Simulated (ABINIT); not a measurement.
# A GW chain in ABINIT: BaO (Fm-3m), part 2 of 3

Wanted: ground state, empty states, screening and self-energy for BaO (Fm-3m).

ABINIT 10.8.3; LDA and many-body steps on it, plane waves. Known limits of the many-body steps: not at the basis limit; no spin-orbit coupling; coarse k mesh.

So far. Step 2 (Ground state): The gap is direct, at (0.500, 0.500, 0.000).

The database entry behind the starting cell differs from later determinations by our own check (about 0.7 % short), so it need not match the best structure at ambient conditions.

## (3) Bands along the symmetry lines

Level of this step: DFT, LDA, plane waves, norm-conserving pseudopotentials (ABINIT).

Levels along a band path, at the cheap level, show where the edges lie and whether the meshes to come will hold them.

run.abi

```
acell 3*1.0 Angstrom
rprim 
  -0.000000000000 2.750000000000 2.750000000000
  2.750000000000 -0.000000000000 2.750000000000
  2.750000000000 2.750000000000 -0.000000000000
ntypat 2
znucl 56 8
natom 2
typat 1 2
xred 
  0.000000000000 0.000000000000 0.000000000000
  0.500000000000 0.500000000000 0.500000000000
pp_dirpath "pseudos"
pseudos "Ba.upf, O.upf"
ecut 36
iscf -2
irdden 1
kptopt 0
nkpt 50
kpt 
  0.00000000 0.00000000 0.00000000
  0.06250000 0.00000000 0.06250000
  0.12500000 0.00000000 0.12500000
  0.18750000 0.00000000 0.18750000
  0.25000000 0.00000000 0.25000000
  0.31250000 0.00000000 0.31250000
  0.37500000 0.00000000 0.37500000
  0.43750000 0.00000000 0.43750000
  0.50000000 0.00000000 0.50000000
  0.51562500 0.03125000 0.51562500
  0.53125000 0.06250000 0.53125000
  0.54687500 0.09375000 0.54687500
  0.56250000 0.12500000 0.56250000
  0.57812500 0.15625000 0.57812500
  0.59375000 0.18750000 0.59375000
  0.60937500 0.21875000 0.60937500
  0.62500000 0.25000000 0.62500000
  0.37500000 0.37500000 0.75000000
  0.32812500 0.32812500 0.65625000
  0.28125000 0.28125000 0.56250000
  0.23437500 0.23437500 0.46875000
  0.18750000 0.18750000 0.37500000
  0.14062500 0.14062500 0.28125000
  0.09375000 0.09375000 0.18750000
  0.04687500 0.04687500 0.09375000
  0.00000000 0.00000000 0.00000000
  0.06250000 0.06250000 0.06250000
  0.12500000 0.12500000 0.12500000
  0.18750000 0.18750000 0.18750000
  0.25000000 0.25000000 0.25000000
  0.31250000 0.31250000 0.31250000
  0.37500000 0.37500000 0.37500000
  0.43750000 0.43750000 0.43750000
  0.50000000 0.50000000 0.50000000
  0.50000000 0.46875000 0.53125000
  0.50000000 0.43750000 0.56250000
  0.50000000 0.40625000 0.59375000
  0.50000000 0.37500000 0.62500000
  0.50000000 0.34375000 0.65625000
  0.50000000 0.31250000 0.68750000
  0.50000000 0.28125000 0.71875000
  0.50000000 0.25000000 0.75000000
  0.50000000 0.21875000 0.71875000
  0.50000000 0.18750000 0.68750000
  0.50000000 0.15625000 0.65625000
  0.50000000 0.12500000 0.62500000
  0.50000000 0.09375000 0.59375000
  0.50000000 0.06250000 0.56250000
  0.50000000 0.03125000 0.53125000
  0.50000000 0.00000000 0.50000000
istwfk *1
nband 15
nbdbuf 2
tolwfr 1e-08
nstep 40
prtwf 0
prtvol 0
indata_prefix "in"
outdata_prefix "out"
tmpdata_prefix "tmp"
```

Started as:

```
> OMP_NUM_THREADS=1 mpirun -n 4 abinit run.abi > log
```

Numbers of over 12 decimals in the logs are rounded to 6 here.

What it wrote:

```text
.Version 10.8.3 of ABINIT. v10.8.2 released Aug 2026.

 Symmetries : space group Fm -3 m (#225); Bravais cF (face-center cubic)
[... echo of the input left out ...]
== DATASET  1 ==================================================================
-   mpi_nproc: 4, omp_nthreads: 1 (-1 if OMP is not activated)

--- !DatasetInfo
iteration_state: {dtset: 1, }
dimensions: {natom: 2, nkpt: 50, mband: 15, nsppol: 1, nspinor: 1, nspden: 1, mpw: 2922, }
cutoff_energies: {ecut:  36.0, pawecutdg:  -1.0, }
electrons: {nelect:   1.60000000E+01, charge:   0.00000000E+00, occopt:   1.00000000E+00, tsmear:   1.00000000E-02, }

 Real(R)+Recip(G) space primitive vectors, cartesian coordinates (Bohr,Bohr^-1):
 R(1)=  0.0000000  5.1967468  5.1967468  G(1)= -0.0962140  0.0962140  0.0962140
 R(2)=  5.1967468  0.0000000  5.1967468  G(2)=  0.0962140 -0.0962140  0.0962140
 R(3)=  5.1967468  5.1967468  0.0000000  G(3)=  0.0962140  0.0962140 -0.0962140
 Unit cell volume ucvol=  2.8068854E+02 bohr^3
 Angles (23,13,12)=  6.00000000E+01  6.00000000E+01  6.00000000E+01 degrees

 getcut: wavevector=  0.0000  0.0000  0.0000  ngfft=  40  40  40
         ecut(hartree)=     36.000   => boxcut(ratio)=   2.01510

--- Pseudopotential description ------------------------------------------------
- Ba Generated using ONCVPSP code by D. R. Hamann
- 56.00000  10.00000  180309                  znucl, zion, pspdat
12 -1012 2 -1 1912                            pspcod,pspxc,lmax,lloc,mmax
     nproj     2     2     2
  pspatm : epsatm=   25.95172157
         --- l  ekb(1:nproj) -->
             0    6.668455    0.685657
             1    5.046948    0.410312
             2    2.551809    0.419281
 pspatm: atomic psp has been read  and splines computed

- O Generated using ONCVPSP code by D. R. Hamann
-  8.00000   6.00000  201201                  znucl, zion, pspdat
12 -1012 2 -1 926                             pspcod,pspxc,lmax,lloc,mmax
     nproj     2     2     1
  pspatm : epsatm=    6.27558587
         --- l  ekb(1:nproj) -->
[...]
2   -1.033686
 pspatm: atomic psp has been read  and splines computed

--------------------------------------------------------------------------------

================================================================================
 prteigrs : about to open file out_EIG
 Non-SCF case, kpt    1 (  0.00000  0.00000  0.00000), residuals and eigenvalues=
  2.93E-09  6.09E-09  1.24E-09  1.20E-09  3.14E-09  2.49E-09  5.38E-09  9.22E-09
  1.06E-09  1.65E-09  4.59E-09  8.47E-09  8.13E-09  9.41E-09  1.49E-09
 -7.4914E-01 -3.4096E-01 -1.7546E-01 -1.7546E-01 -1.7546E-01  1.8349E-01
  1.8349E-01  1.8349E-01  3.2599E-01  3.7068E-01  3.7068E-01  3.7068E-01
[...]
Non-SCF case, kpt    2 (  0.06250  0.00000  0.06250), residuals and eigenvalues=
  2.72E-09  1.42E-09  2.45E-09  4.23E-09  6.96E-09  3.07E-09  1.90E-09  1.76E-09
[...]
2.81E-09  4.53E-09  3.23E-09  5.36E-09  8.30E-09  1.28E-09  2.20E-09  5.94E-09
  3.90E-09  5.86E-09  5.83E-09  6.80E-09  2.43E-09  3.01E-09  9.98E-09
[...]
Non-SCF case, kpt   49 (  0.50000  0.03125  0.53125), residuals and eigenvalues=
[...]
Non-SCF case, kpt   50 (  0.50000  0.00000  0.50000), residuals and eigenvalues=
[...]
-7.3595E-01 -3.4828E-01 -2.3512E-01 -1.9901E-01 -1.9901E-01  1.9206E-01
  1.9206E-01  2.0015E-01  2.6634E-01  4.2303E-01  5.3345E-01  5.3729E-01
[...]
--- !ResultsGS
iteration_state: {dtset: 1, }
comment   : Summary of ground state results
lattice_vectors:
- [ -0.0000000,   5.1967468,   5.1967468, ]
- [  5.1967468,  -0.0000000,   5.1967468, ]
- [  5.1967468,   5.1967468,  -0.0000000, ]
lattice_lengths: [   7.34931,    7.34931,    7.34931, ]
lattice_angles: [ 60.000,  60.000,  60.000, ] # degrees, (23, 13, 12)
lattice_volume:   2.8068854E+02
convergence: {deltae:  0.000E+00, res2:  0.000E+00, residm:  9.918E-09, diffor:  0.000E+00, }
etotal    :  -4.47870849E+01
entropy   :   0.00000000E+00
fermie    :   2.00147958E-01
cartesian_stress_tensor: null
pressure_GPa: null
xred      :
- [  0.0000E+00,   0.0000E+00,   0.0000E+00, Ba]
- [  5.0000E-01,   5.0000E-01,   5.0000E-01,  O]
cartesian_forces: null
force_length_stats: {min: null, max: null, mean: null, }

 Integrated electronic density in atomic spheres:
 ------------------------------------------------
 Atom  Sphere_radius  Integrated_density
[...]
================================================================================

 ----iterations are completed or convergence reached----

 Mean square residual over all n,k,spin=   44.688E-10; max=  99.177E-10
 reduced coordinates (array xred) for    2 atoms
       0.000000000000      0.000000000000      0.000000000000
       0.500000000000      0.500000000000      0.500000000000

 cartesian coordinates (angstrom) at end:
    1      0.000000     0.000000     0.000000
    2      2.750000     2.750000     2.750000
 length scales=  1.889726125908  1.889726125908  1.889726125908 bohr
              =  1.000000000000  1.000000000000  1.000000000000 angstroms
 prteigrs : about to open file out_EIG
 Eigenvalues (hartree) for nkpt=  50  k points:
 kpt#   1, nband= 15, wtk=  1.00000, kpt=  0.0000  0.0000  0.0000 (reduced coord)
[...]
kpt#   2, nband= 15, wtk=  1.00000, kpt=  0.0625  0.0000  0.0625 (reduced coord)
[...]
kpt#   3, nband= 15, wtk=  1.00000, kpt=  0.1250  0.0000  0.1250 (reduced coord)
[...]
kpt#  49, nband= 15, wtk=  1.00000, kpt=  0.5000  0.0313  0.5313 (reduced coord)
  -0.73594   -0.34863   -0.23482   -0.19941   -0.19819    0.19013    0.19182    0.19995
   0.26830    0.42467    0.52495    0.53444    0.56743    0.57859    0.68642
 kpt#  50, nband= 15, wtk=  1.00000, kpt=  0.5000  0.0000  0.5000 (reduced coord)
  -0.73595   -0.34828   -0.23512   -0.19901   -0.19901    0.19206    0.19206    0.20015
   0.26634    0.42303    0.53345    0.53729    0.56740    0.56740    0.69560

== END DATASET(S) ==============================================================
================================================================================

 -outvars: echo values of variables after computation  --------
            nband          15
             nkpt          50
          spgroup         225
 [... the other variables as echoed above ...]

 Calculation completed.
```

Elapsed: 7.2 s, on 4 MPI ranks of Arm Neoverse V2, shared host; peak memory 0.28 GiB.

Numbers from this step:

```
gap                        : 1.801 eV
k of the valence top       : 0.5, 0, 0.5
k of the conduction bottom : 0.5, 0, 0.5
least direct gap           : 1.801 eV
```

The gap is 1.801 eV, as in the run before at this level.

The electronic bands at the labelled points (eV, zero at the top of the highest filled band; v1 is the highest filled band, c1 the lowest empty one):

| point | v4 | v3 | v2 | v1 | c1 | c2 | c3 | c4 |
| --- | --- | --- | --- | --- | --- | --- | --- | --- |
| Γ | -10.22 | -0.45 | -0.45 | -0.45 | 3.42 | 4.64 | 4.64 | 4.64 |
| halfway | -10.50 | -1.46 | -0.42 | -0.42 | 2.82 | 5.17 | 6.93 | 6.93 |
| X | -10.86 | -0.22 | -0.22 | 0.00 | 1.80 | 6.06 | 9.07 | 9.17 |
| halfway | -10.81 | -0.48 | -0.40 | -0.04 | 2.21 | 6.40 | 7.88 | 9.27 |
| U | -10.69 | -1.02 | -0.82 | -0.16 | 3.28 | 6.49 | 7.12 | 8.71 |
| jump to K | -10.69 | -1.02 | -0.82 | -0.16 | 3.28 | 6.49 | 7.12 | 8.71 |
| halfway | -10.26 | -1.68 | -1.39 | -0.50 | 4.21 | 5.55 | 5.78 | 6.87 |
| Γ | -10.22 | -0.45 | -0.45 | -0.45 | 3.42 | 4.64 | 4.64 | 4.64 |
| halfway | -10.29 | -1.44 | -1.08 | -1.08 | 4.35 | 5.70 | 5.74 | 5.74 |
| L | -10.35 | -2.15 | -1.60 | -1.60 | 4.87 | 7.23 | 7.23 | 7.96 |
| halfway | -10.32 | -1.66 | -1.00 | -0.93 | 4.76 | 5.37 | 7.93 | 7.97 |
| W | -10.27 | -1.45 | -0.23 | -0.23 | 4.49 | 4.49 | 6.98 | 9.92 |
| halfway | -10.57 | -0.87 | -0.28 | -0.08 | 2.58 | 6.58 | 6.97 | 9.46 |
| X | -10.86 | -0.22 | -0.22 | 0.00 | 1.80 | 6.06 | 9.07 | 9.17 |

The electronic bands as a text plot (rows in eV, shown from -8.0 to 7.0 only):

```
    6.7 |+    ++       ++++   +++     ++     +++  ++      +++++
    6.1 |    +    +++++         +++          ++     ++         ++
    5.4 |  ++ ++++         ++++++++++      ++         +     +
    4.8 |++  +              ++   +++++++++++   +++++++++++ +
    4.2 | +++              +  +++++++    ++++++           ++
    3.6 |++  +            +          ++++                   +
    2.9 |     ++         +
    2.3 |       +++    ++                                    +++
    1.7 |          ++++                                         +
    1.1 |
    0.4 |
   -0.2 |***********************   *****                *********
   -0.8 | *       *     ***     ******  *****         **     **
   -1.4 |  *******         ********        ******************
   -2.1 |                     **               *******
   -2.7 |
   -3.3 |
   -3.9 |
   -4.6 |
   -5.2 |
   -5.8 |
   -6.4 |
   -7.1 |
   -7.7 |
         Γ           X  U|K            Γ         L        W     X
```

## (4) Empty states on the mesh, 4×4×4 mesh, 35 bands

The sums over transitions need many empty states on a uniform mesh; this step solves for them.

run.abi

```
acell 3*1.0 Angstrom
rprim 
  -0.000000000000 2.750000000000 2.750000000000
  2.750000000000 -0.000000000000 2.750000000000
  2.750000000000 2.750000000000 -0.000000000000
ntypat 2
znucl 56 8
natom 2
typat 1 2
xred 
  0.000000000000 0.000000000000 0.000000000000
  0.500000000000 0.500000000000 0.500000000000
pp_dirpath "pseudos"
pseudos "Ba.upf, O.upf"
ecut 36
ngkpt 4 4 4
nshiftk 1
shiftk 0 0 0
kptopt 1
chksymbreak 0
iscf -2
irdden 1
istwfk *1
nband 35
nbdbuf 4
tolwfr 1e-09
nstep 60
prtvol 0
indata_prefix "in"
outdata_prefix "out"
tmpdata_prefix "tmp"
```

What it wrote:

```text
.Version 10.8.3 of ABINIT. v10.8.2 released Aug 2026.

 Symmetries : space group Fm -3 m (#225); Bravais cF (face-center cubic)
[... echo of the input left out ...]
== DATASET  1 ==================================================================
-   mpi_nproc: 4, omp_nthreads: 1 (-1 if OMP is not activated)

--- !DatasetInfo
iteration_state: {dtset: 1, }
dimensions: {natom: 2, nkpt: 8, mband: 35, nsppol: 1, nspinor: 1, nspden: 1, mpw: 2914, }
cutoff_energies: {ecut:  36.0, pawecutdg:  -1.0, }
electrons: {nelect:   1.60000000E+01, charge:   0.00000000E+00, occopt:   1.00000000E+00, tsmear:   1.00000000E-02, }

 Real(R)+Recip(G) space primitive vectors, cartesian coordinates (Bohr,Bohr^-1):
 R(1)=  0.0000000  5.1967468  5.1967468  G(1)= -0.0962140  0.0962140  0.0962140
 R(2)=  5.1967468  0.0000000  5.1967468  G(2)=  0.0962140 -0.0962140  0.0962140
 R(3)=  5.1967468  5.1967468  0.0000000  G(3)=  0.0962140  0.0962140 -0.0962140
 Unit cell volume ucvol=  2.8068854E+02 bohr^3
 Angles (23,13,12)=  6.00000000E+01  6.00000000E+01  6.00000000E+01 degrees

 getcut: wavevector=  0.0000  0.0000  0.0000  ngfft=  40  40  40
         ecut(hartree)=     36.000   => boxcut(ratio)=   2.01510

--- Pseudopotential description ------------------------------------------------
- Ba Generated using ONCVPSP code by D. R. Hamann
- 56.00000  10.00000  180309                  znucl, zion, pspdat
12 -1012 2 -1 1912                            pspcod,pspxc,lmax,lloc,mmax
     nproj     2     2     2
  pspatm : epsatm=   25.95172157
         --- l  ekb(1:nproj) -->
             0    6.668455    0.685657
             1    5.046948    0.410312
             2    2.551809    0.419281
 pspatm: atomic psp has been read  and splines computed

- O Generated using ONCVPSP code by D. R. Hamann
-  8.00000   6.00000  201201                  znucl, zion, pspdat
12 -1012 2 -1 926                             pspcod,pspxc,lmax,lloc,mmax
     nproj     2     2     1
  pspatm : epsatm=    6.27558587
         --- l  ekb(1:nproj) -->
[...]
2   -1.033686
 pspatm: atomic psp has been read  and splines computed

--------------------------------------------------------------------------------

================================================================================
 prteigrs : about to open file out_EIG
 Non-SCF case, kpt    1 (  0.00000  0.00000  0.00000), residuals and eigenvalues=
  4.59E-10  6.22E-10  5.82E-11  2.48E-10  7.29E-10  1.84E-10  4.59E-10  6.56E-10
  2.41E-10  6.74E-11  1.49E-10  9.74E-10  1.11E-10  5.31E-10  5.79E-10  1.43E-10
  3.42E-10  4.71E-10  1.61E-10  5.49E-10  8.82E-10  2.05E-10  5.64E-10  8.12E-10
[...]
-7.4914E-01 -3.4096E-01 -1.7546E-01 -1.7546E-01 -1.7546E-01  1.8349E-01
  1.8349E-01  1.8349E-01  3.2599E-01  3.7068E-01  3.7068E-01  3.7068E-01
  4.5780E-01  4.5780E-01  5.3982E-01  8.6013E-01  8.6013E-01  8.6013E-01
  1.0839E+00  1.0839E+00  1.0839E+00  1.1217E+00  1.1217E+00  1.1217E+00
  1.1939E+00  1.1939E+00  1.1939E+00  1.2069E+00  1.2271E+00  1.2271E+00
  1.4989E+00  1.5158E+00  1.5158E+00  1.5518E+00  1.5518E+00
 prteigrs : prtvol=0 or 1, do not print more k-points.

--- !ResultsGS
iteration_state: {dtset: 1, }
comment   : Summary of ground state results
lattice_vectors:
- [ -0.0000000,   5.1967468,   5.1967468, ]
- [  5.1967468,  -0.0000000,   5.1967468, ]
- [  5.1967468,   5.1967468,  -0.0000000, ]
lattice_lengths: [   7.34931,    7.34931,    7.34931, ]
lattice_angles: [ 60.000,  60.000,  60.000, ] # degrees, (23, 13, 12)
lattice_volume:   2.8068854E+02
convergence: {deltae:  0.000E+00, res2:  0.000E+00, residm:  9.999E-10, diffor:  0.000E+00, }
etotal    :  -4.47870849E+01
entropy   :   0.00000000E+00
fermie    :   2.00147958E-01
cartesian_stress_tensor: null
pressure_GPa: null
xred      :
- [  0.0000E+00,   0.0000E+00,   0.0000E+00, Ba]
- [  5.0000E-01,   5.0000E-01,   5.0000E-01,  O]
cartesian_forces: null
force_length_stats: {min: null, max: null, mean: null, }

 Integrated electronic density in atomic spheres:
 ------------------------------------------------
 Atom  Sphere_radius  Integrated_density
[...]
================================================================================

 ----iterations are completed or convergence reached----

 Mean square residual over all n,k,spin=   37.408E-11; max=  99.992E-11
 reduced coordinates (array xred) for    2 atoms
[...]
0.500000000000      0.500000000000      0.500000000000

 cartesian coordinates (angstrom) at end:
    1      0.000000     0.000000     0.000000
    2      2.750000     2.750000     2.750000
 length scales=  1.889726125908  1.889726125908  1.889726125908 bohr
              =  1.000000000000  1.000000000000  1.000000000000 angstroms
 prteigrs : about to open file out_EIG
 Eigenvalues (hartree) for nkpt=   8  k points:
 kpt#   1, nband= 35, wtk=  0.01563, kpt=  0.0000  0.0000  0.0000 (reduced coord)
[...]
0.86013    0.86013    1.08390    1.08390    1.08390    1.12175    1.12175    1.12175
   1.19395    1.19395    1.19395    1.20686    1.22713    1.22713    1.49887    1.51580
   1.51580    1.55180    1.55180
 prteigrs : prtvol=0 or 1, do not print more k-points.

== END DATASET(S) ==============================================================
================================================================================

 -outvars: echo values of variables after computation  --------
            nband          35
             nkpt           8
          spgroup         225
 [... the other variables as echoed above ...]

 Calculation completed.
```

Elapsed: 4.7 s, on 4 MPI ranks; peak memory 0.26 GiB; 18 s of CPU time.

Numbers from this step:

```yaml
gap: 1.801 eV
k_of_the_valence_top: 0.5, 0.5, 0
k_of_the_conduction_bottom: 0.5, 0.5, 0
least_direct_gap: 1.801 eV
k_points_computed: 8
lowest_point_of_the_top_converged_band_above_the_valence_top: 29.20 eV
```

On this mesh the gap is 1.801 eV.

## (5) Screening, 4×4×4 mesh, 31 bands, screening to 87.1 eV

The RPA dielectric matrix is built and inverted for each q.

This step: RPA screening on LDA, plane waves, norm-conserving pseudopotentials.

run.abi, as its differences from that of step 4:

```diff
@@ -20,10 +20,11 @@
 chksymbreak 0
-iscf -2
-irdden 1
 istwfk *1
-nband 35
-nbdbuf 4
-tolwfr 1e-09
-nstep 60
-prtvol 0
+occopt 1
+irdwfk 1
+optdriver 3
+nband 31
+ecuteps 3.2
+inclvkb 2
+awtr 1
+symchi 1
 indata_prefix "in"
```

What it wrote:

```text
.Version 10.8.3 of ABINIT. v10.8.2 released Aug 2026.

 Symmetries : space group Fm -3 m (#225); Bravais cF (face-center cubic)
[... echo of the input left out ...]
== DATASET  1 ==================================================================
-   mpi_nproc: 4, omp_nthreads: 1 (-1 if OMP is not activated)

--- !DatasetInfo
iteration_state: {dtset: 1, }
dimensions: {natom: 2, nkpt: 8, mband: 31, nsppol: 1, nspinor: 1, nspden: 1, mpw: 2914, }
cutoff_energies: {ecut:  36.0, pawecutdg:  -1.0, }
electrons: {nelect:   1.60000000E+01, charge:   0.00000000E+00, occopt:   1.00000000E+00, tsmear:   1.00000000E-02, }

 SCREENING: Calculation of the susceptibility and dielectric matrices

 Based on a program developped by R.W. Godby, V. Olevano, G. Onida, and L. Reining.
 Incorporated in ABINIT by V. Olevano, G.-M. Rignanese, and M. Torrent.
.Using double precision arithmetic ; gwpc =  8

[... cell and pseudopotentials left out ...]
--------------------------------------------------------------------------------

 ==== K-mesh for the wavefunctions ====
 Number of points in the irreducible wedge :     8
[... list of points left out ...]
 Together with 48 symmetry operations and time-reversal symmetry
 yields    64 points in the full Brillouin Zone.

 ==== Q-mesh for the screening function ====
 Number of points in the irreducible wedge :     8
[... list of points left out ...]
 Together with 48 symmetry operations and time-reversal symmetry
 yields    64 points in the full Brillouin Zone.

 setmesh: FFT mesh size selected  =    25x   25x   25
          total number of points  =        15625

 vcoul_init : cutoff-mode = AUXILIARY_FUNCTION
 q-points for optical limit:   1
     1)      0.000010    0.000020    0.000030

- screening: taking advantage of time-reversal symmetry
- Maximum band index for partially occupied states nbvw = 8
- Remaining bands to be divided among processors   nbcw = 23
- Number of bands treated by each node ~5

 Number of electrons calculated from density =   16.0000; Expected =   16.0000
 average of density, n =  0.057003
 r_s =    1.6119
 omega_plasma =   23.0305 [eV]

 calculating chi0 at frequencies [eV] :
  1    0.000000E+00    0.000000E+00
  2    0.000000E+00    2.303049E+01

--------------------------------------------------------------------------------
  q-point number  1        q = ( 0.000000, 0.000000, 0.000000) [r.l.u.]
--------------------------------------------------------------------------------
[... chi0 elements left out ...]
 For q-point:  0.000010 0.000020 0.000030
  dielectric constant =   4.3593
  dielectric constant without local fields =   4.8009

  Average fulfillment of the sum rule on Im[epsilon] for q-point    1 :     44.57  [%]
[... wings left out ...]
  q-point number  2        q = ( 0.250000, 0.000000, 0.000000) [r.l.u.]
--------------------------------------------------------------------------------
[... chi0 elements left out ...]
  Average fulfillment of the sum rule on Im[epsilon] for q-point    2 :     72.03  [%]

 [... 6 further q-points ...]
```

It took 3.4 s on 4 MPI ranks; peak memory 0.44 GiB; 13 s of CPU time.

This step gave:

| Quantity | Value |
| --- | --- |
| ε∞ with local fields, on this mesh, along the program's q direction | 4.359 |
| the same without local fields | 4.801 |
| plasma frequency | 23.03 eV |
| plane waves in the screening matrix | 65 |

Local fields lower ε∞ by 9 %. On a Γ-centred mesh this coarse the value itself is usually too large, while a short band sum pulls it down.

(Part 2 of 3 ends here.)

[Paths, hosts, dates, memory and timing lines, banners, echoed tables and standing remarks are left out of the program output.]

[Logs are printed without paths, hosts, clocks, repeated set-up lines and the standing remarks that a program may print on its own settings, such as how far it seeks lower states.]

[Runs of the session that timed out or met a known fault of the program may be left out.]

[Hosts, paths, dates, database ids (printed as entryN), source tags and the programs' standing remarks are cut or masked in the printed files.]

[G0W0 gaps are taken among the corrected bands and points alone; a level outside them can change the order at an edge.]

[Where the unnamed code stands beside ABINIT at settings called matched, ABINIT's density can come from a denser mesh and the files from another edition; pairs whose starting gaps differed by over 0.03 eV were left out, so agreement reads better than it is.]
